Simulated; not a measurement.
Computed results, one entry a study.

```json
{"subject": "LaMn7O12: parallel and opposed starts", "lattice_ang": [[5.3544, -3.7849, 0.0], [5.3544, 3.7849, 0.0], [-5.354, 0.0, 5.4086]], "atoms": [["La", 0.0, 0.0, 0.0], ["Mn", 0.5, 0.5, 0.0], ["Mn", 0.5, 0.5, 0.5], ["Mn", 0.0, 0.0, 0.5], ["Mn", 0.0, 0.5, 0.0], ["Mn", 0.5, 0.0, 0.0], ["Mn", 0.0, 0.5, 0.5], ["Mn", 0.5, 0.0, 0.5], ["O", 0.8285, 0.8285, 0.1342], ["O", 0.1715, 0.1715, 0.8658], ["O", 0.8213, 0.8213, 0.5104], ["O", 0.1787, 0.1787, 0.4896], ["O", 0.3002, 0.6827, 0.1668], ["O", 0.3173, 0.6998, 0.8332], ["O", 0.6998, 0.3173, 0.8332], ["O", 0.6827, 0.3002, 0.1668], ["O", 0.8661, 0.5152, 0.6855], ["O", 0.4848, 0.1339, 0.3145], ["O", 0.1339, 0.4848, 0.3145], ["O", 0.5152, 0.8661, 0.6855]], "method": "PBEsol with U = 4 eV on Mn d; plane-wave spin-polarised DFT, collinear, default PAW files, self-consistent single point (and 2 further levels or steps)", "program": "unnamed code", "settings_of_one_run": "cutoff 420 eV, 4×4×4 k-mesh, Fermi-Dirac occupations, smearing width 0.05 eV, start orbitals atoms, PAW set soft 2", "cost": "6 runs, 54 min in all on 16 threads of Arm Neoverse V1, shared host (the runs of this entry)", "notes": "The run is spin-polarised, with a total moment of 28.00 μB a cell. The program’s warnings: filled band counts differ across k points. Functional: PBEsol with U = 4 eV on Mn d. The cell is a computed entry of a database, at its computed volume; whether it is the phase that this substance takes at low temperature was not checked, so the results belong to this structure alone. This state has no gap, for one spin at least. Whether the real crystal is a metal was not checked: correlation or a distortion that this level or cell lacks can open a gap in such compounds, and a U can create order in a metal.", "results": {"lowest_state_found": "ferromagnetic (initial ferro +++++++)", "largest_site_moment_in_that_state": "3.57 μB", "net_moment_a_cell_in_that_state": "28 μB", "next_state": "ferrimagnetic, 101 meV a magnetic atom higher"}}
```

[Logs and program files are shortened in this print: banners, set-up blocks, solver, clock and traceback lines can be left out without a mark of their own.]

[Logs are printed without paths, hosts, clocks, repeated set-up lines and the standing remarks that a program may print on its own settings, such as how far it seeks lower states.]

[Hosts, paths, dates, database ids (printed as entryN), source tags and the programs' standing remarks are cut or masked in the printed files.]

[Where a cell is said to come from a database of computed structures, the database is the Materials Project.]
